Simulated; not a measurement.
# Angle-resolved view of monolayer T-CdCl2, part 3 of 3

Aim: the bands that angle-resolved photoemission would see on monolayer T-CdCl2, and the vacuum level.

DFT, PBEsol, plane-wave PAW, default files, scalar-relativistic (the session's first sound run).

So far, gap on the k-mesh (eV): step 2 (relaxation) 4.02.

### Step 3. Bands by layer (continued)

Regions along c: top from 10.0 to 14.4 Å, middle from 8.2 to 9.7 Å.

States with weight above 0.08 nearest the zero at K of the zone, within the window kept, -6.0 to 5.4 eV (levels that the program groups as degenerate share a row):

```tsv
E (eV)	weight, total	weight, top	weight, middle
-3.39	1.00	0.27	0.27
-2.18	2.00	0.58	0.52
-1.90	1.00	0.38	0.07
-0.37	2.00	0.63	0.41
5.43	1.00	0.24	0.39
```

States with weight above 0.08 nearest the zero at Γ of the zone, within the window kept, -6.0 to 5.4 eV (levels that the program groups as degenerate share a row):

```tsv
E (eV)	weight, total	weight, top	weight, middle
-2.81	1.00	0.25	0.35
-0.81	1.00	0.30	0.19
-0.63	2.00	0.76	0.15
0.00	2.00	0.72	0.29
4.02	1.00	0.23	0.30
```

States with weight above 0.08 nearest the zero at M of the zone, within the window kept, -6.0 to 5.4 eV (levels that the program groups as degenerate share a row):

```tsv
E (eV)	weight, total	weight, top	weight, middle
-5.88	1.00	0.00	0.97
-5.83	1.00	0.03	0.86
-3.38	1.00	0.26	0.32
-2.83	1.00	0.32	0.18
-1.51	1.00	0.34	0.13
-1.42	1.00	0.32	0.20
-0.23	1.00	0.28	0.25
-0.09	1.00	0.37	0.13
4.83	1.00	0.24	0.38
```

The largest force component on a free atom is 0.020 eV/Å, so the atoms are at rest for these settings too.

### Step 4. With spin–orbit coupling

This step: DFT, PBEsol, plane-wave PAW, default files, with spin-orbit coupling.

Spin–orbit coupling splits and shifts levels of heavy atoms, so the bands are solved again with spinors.

input.yaml

```yaml
crystal:
  lattice:
    - [3.7810932086, 0.0, 0.0]
    - [-1.8905466043, 3.2745227728, 0.0]
    - [0.0, 0.0, 17.91]
  atoms:
    - { symbol: Cl, position: [0.3333333333, 0.6666666667, 0.5806831616] }
    - { symbol: Cd, position: [0.6666666667, 0.3333333333, 0.5] }
    - { symbol: Cl, position: [0.0, 0.0, 0.4193168384] }
kpoints:
  mp_grid: { grid: [12, 12, 1] }
  band_path:
    path:
      - [0.3333333333333, 0.3333333333333, 0.0]
      - [0.0, 0.0, 0.0]
      - [0.5, 0.0, 0.0]
      - [0.3333333333333, 0.3333333333333, 0.0]
    npoints: 20
scf:
  occupations: { method: fermi_dirac, width: 0.02 }
  n_extra_bands: 16
hamiltonian:
  xc: pbesol
  pseudopotentials: { kind: paw_fr }
output:
  forces: true
  write_potential: true
  volumetric_format: []
  fatbands: true
magnetization:
  noncollinear: true
  spin_orbit: true
```

Started as:

```console
$ dft run input.yaml --threads 2 --pin off --max-ram 4096MiB --backend cpu --events-out ev --progress --plain --runs-dir out
```

Numbers of over 12 decimals in the logs are rounded to 6 here.

Log:

```text
[...]
non-collinear run that drives no moment, with spin-orbit: no starting moment large enough to seed its density (crystal.atoms[].spin), no starting occupations that ask for one, no magnetisation constraint and no magnetic field, so the semilocal B_xc is pinned to zero
Crystal: 3 atoms, lattice volume = 221.749 Å³
Basis set: ecut = 420 eV, 4379 PW (Γ), exchange–correlation on 54×54×240 points (8 copies of the dense FFT grid, shifted against one another)
Bands: 50, of which v1, the nominal top of the filled ones, is band 34 counted from 1 (33 counted from 0)
Symmetry: 12 space group operations + 12 with time reversal
[...]
k-points: 19 of 144
Projection manifold: j_resolved (fully-relativistic pseudo-atomic orbitals)
[...]
SCF iter   1: F=—  HF=-10312.133336 eV  |F-HF|=—  |Δ(HF+E_count)|=         —  Δρ=1.88e-2  dr2=1.79e0  dr2_m=0.00e0 (ungated)  ethr=3.10e-3  |M|=0.00e0 ∫|m|=0.00e0 μB  |m|>n=0.0e0 m-floor=0.0e0 τ_xc=0.0e0  β_m=0.30  ⟨swp⟩=9.7  Hψ=2781  notcnv=0  defer=56
[...]
spin=Noncollinear: Resta preconditioning applied to the charge; magnetization (m_x, m_y, m_z) channels mix plain (no charge-response kernel on spin).
SCF iter   2: F=—  HF=-10311.691933 eV  |F-HF|=—  |Δ(HF+E_count)|=   4.41e-1  Δρ=1.01e-2  dr2=3.49e-1  dr2_m=0.00e0 (ungated)  ethr=3.10e-3  |M|=0.00e0 ∫|m|=0.00e0 μB  |m|>n=0.0e0 m-floor=0.0e0 τ_xc=0.0e0  β_m=0.41  ⟨swp⟩=3.1  Hψ=723  notcnv=0  defer=206
[...]
SCF iter   8: F=-10311.585886 eV  HF=-10311.585886 eV  |F-HF|=1.24e-8  |Δ(HF+E_count)|=   7.02e-8  Δρ=2.67e-6  dr2=1.51e-8  dr2_m=0.00e0 (ungated)  ethr=2.94e-10  |M|=0.00e0 ∫|m|=0.00e0 μB  |m|>n=0.0e0 m-floor=0.0e0 τ_xc=0.0e0  ⟨swp⟩=20.4  Hψ=4046  notcnv=0
SCF 1 converged in 8 iterations: F = -10311.585886 eV  dr2 = 1.51e-8
[...]
SCF converged after 8 iterations
Magnetization: |M| = 0.0000 μB,  M = (+0.0000, +0.0000, +0.0000) μB
Absolute magnetization: 0.0000 μB (∫|m|)
  site 0: m = (+0.0000, +0.0000, +0.0000) μB, |m| = 0.0000 μB  (R = 1.08 Å)
  site 1: m = (+0.0000, +0.0000, +0.0000) μB, |m| = 0.0000 μB  (R = 1.08 Å)
  site 2: m = (+0.0000, +0.0000, +0.0000) μB, |m| = 0.0000 μB  (R = 1.08 Å)
Free energy (F): -10311.585886 eV
[...]
Internal energy: -10311.585886 eV  (E = F + TS)
E sigma→0 (E₀):  -10311.585886 eV
Fermi energy:    -1.926649 eV
[...]
--- Forces (eV/Å), atoms counted from 1 ---
  atom   1  Cl    -0.00000000    -0.00000000     0.01633527
  atom   2  Cd    -0.00000000    -0.00000000     0.00000000
  atom   3  Cl    -0.00000000     0.00000000    -0.01633527
  max |Σ_I F_I| component: 1.85e-17 eV/Å
--- Band table (eV; the first three rows and the last of 19) ---
  k-point 0: bands = [... 30 lower, -3.9801, -3.9801, -3.9343, -3.9343, 0.0626, 0.0626, 2.1470, 2.1470, ... 12 higher]
  k-point 1: bands = [... 30 lower, -4.1319, -4.1319, -3.9695, -3.9695, 0.2666, 0.2666, 2.4066, 2.4066, ... 12 higher]
  k-point 2: bands = [... 30 lower, -4.4854, -4.4854, -4.0003, -4.0003, 0.7189, 0.7189, 2.9676, 2.9676, ... 12 higher]
  k-point 18: bands = [... 30 lower, -4.3354, -4.3354, -4.3121, -4.3121, 1.4754, 1.4754, 4.3666, 4.3666, ... 12 higher]
```

Wall time 63 s (2 threads of AMD EPYC 7R43, shared host); peak memory 1 GiB; 2.1 min of CPU time.

This step gave:

```yaml
free_energy: -10311.5859 eV
fermi_energy: -1.927 eV
gap_on_the_k_mesh: 3.997 eV
gap_on_the_path: 3.997 eV
least_direct_gap_on_the_path: 3.997 eV
valence_top_on_path: 0 eV
ionisation_potential_upper_face: 7.856 eV
upper_vacuum_level_less_the_lowest_empty_level_kohn_sham_affinity: 3.859 eV
ionisation_potential_lower_face: 7.856 eV
```

Electronic bands along the path, in eV, zero at the valence-band maximum; v1 is the highest filled band, c1 the lowest empty one:

```tsv
point	v4	v3	v2	v1
K	-0.40	-0.40	-0.38	-0.38
halfway	-0.41	-0.41	-0.32	-0.32
Γ	-0.05	-0.05	0.00	0.00
halfway	-0.51	-0.51	-0.09	-0.09
M	-0.26	-0.26	-0.11	-0.11
halfway	-0.38	-0.38	-0.26	-0.26
K	-0.40	-0.40	-0.38	-0.38
```

Side by side:

```tsv
quantity	this run	base run	difference
ionisation potential, upper face (eV)	7.8562	7.8823	-0.0261
upper vacuum level less the lowest empty level (Kohn–Sham affinity) (eV)	3.8593	3.8609	-0.00160
gap on the k-mesh (eV)	3.9969	4.0214	-0.0245
```

### Step 5. Outcome

| Item | Value |
| --- | --- |
| ionisation potential | 7.88 eV |
| electron affinity (Kohn–Sham) | 3.86 eV |

**Reading.** The valence top of monolayer T-CdCl2 lies 7.88 eV below the vacuum and the lowest empty level 3.86 eV without spin–orbit coupling (7.86 and 3.86 eV with it). The gap on the path is direct at Γ. At 1486.7 eV the valence spectrum has its highest listed peak within 13 eV at 6.1 eV (Cd 4d). The shell named is the one with most of the intensity, cross sections included, not always the one with most states there. In the main run, from 1486.7 eV towards hard X-rays the Cl 3s share grows by 32 points, as its cross section falls more slowly with photon energy than those of the shells it gains on. With spin-orbit coupling on, the ionisation potential moves from 7.88 to 7.86 eV. Semilocal functionals put filled localised shells such as Cd 4d too near the top of the filled states. The affinity uses the Kohn–Sham gap, which is too small, so the true affinity is lower and the true ionisation potential usually higher.

[Logs are printed without paths, hosts, clocks, repeated set-up lines and the standing remarks that a program may print on its own settings, such as how far it seeks lower states.]

[Hosts, paths, dates, database ids (printed as entryN), source tags and the programs' standing remarks are cut or masked in the printed files.]

[Maps of the electrostatic potential energy from the program leave out the sawtooth potential of an applied field or a dipole correction, so their vacuum need not be flat; work functions include it.]
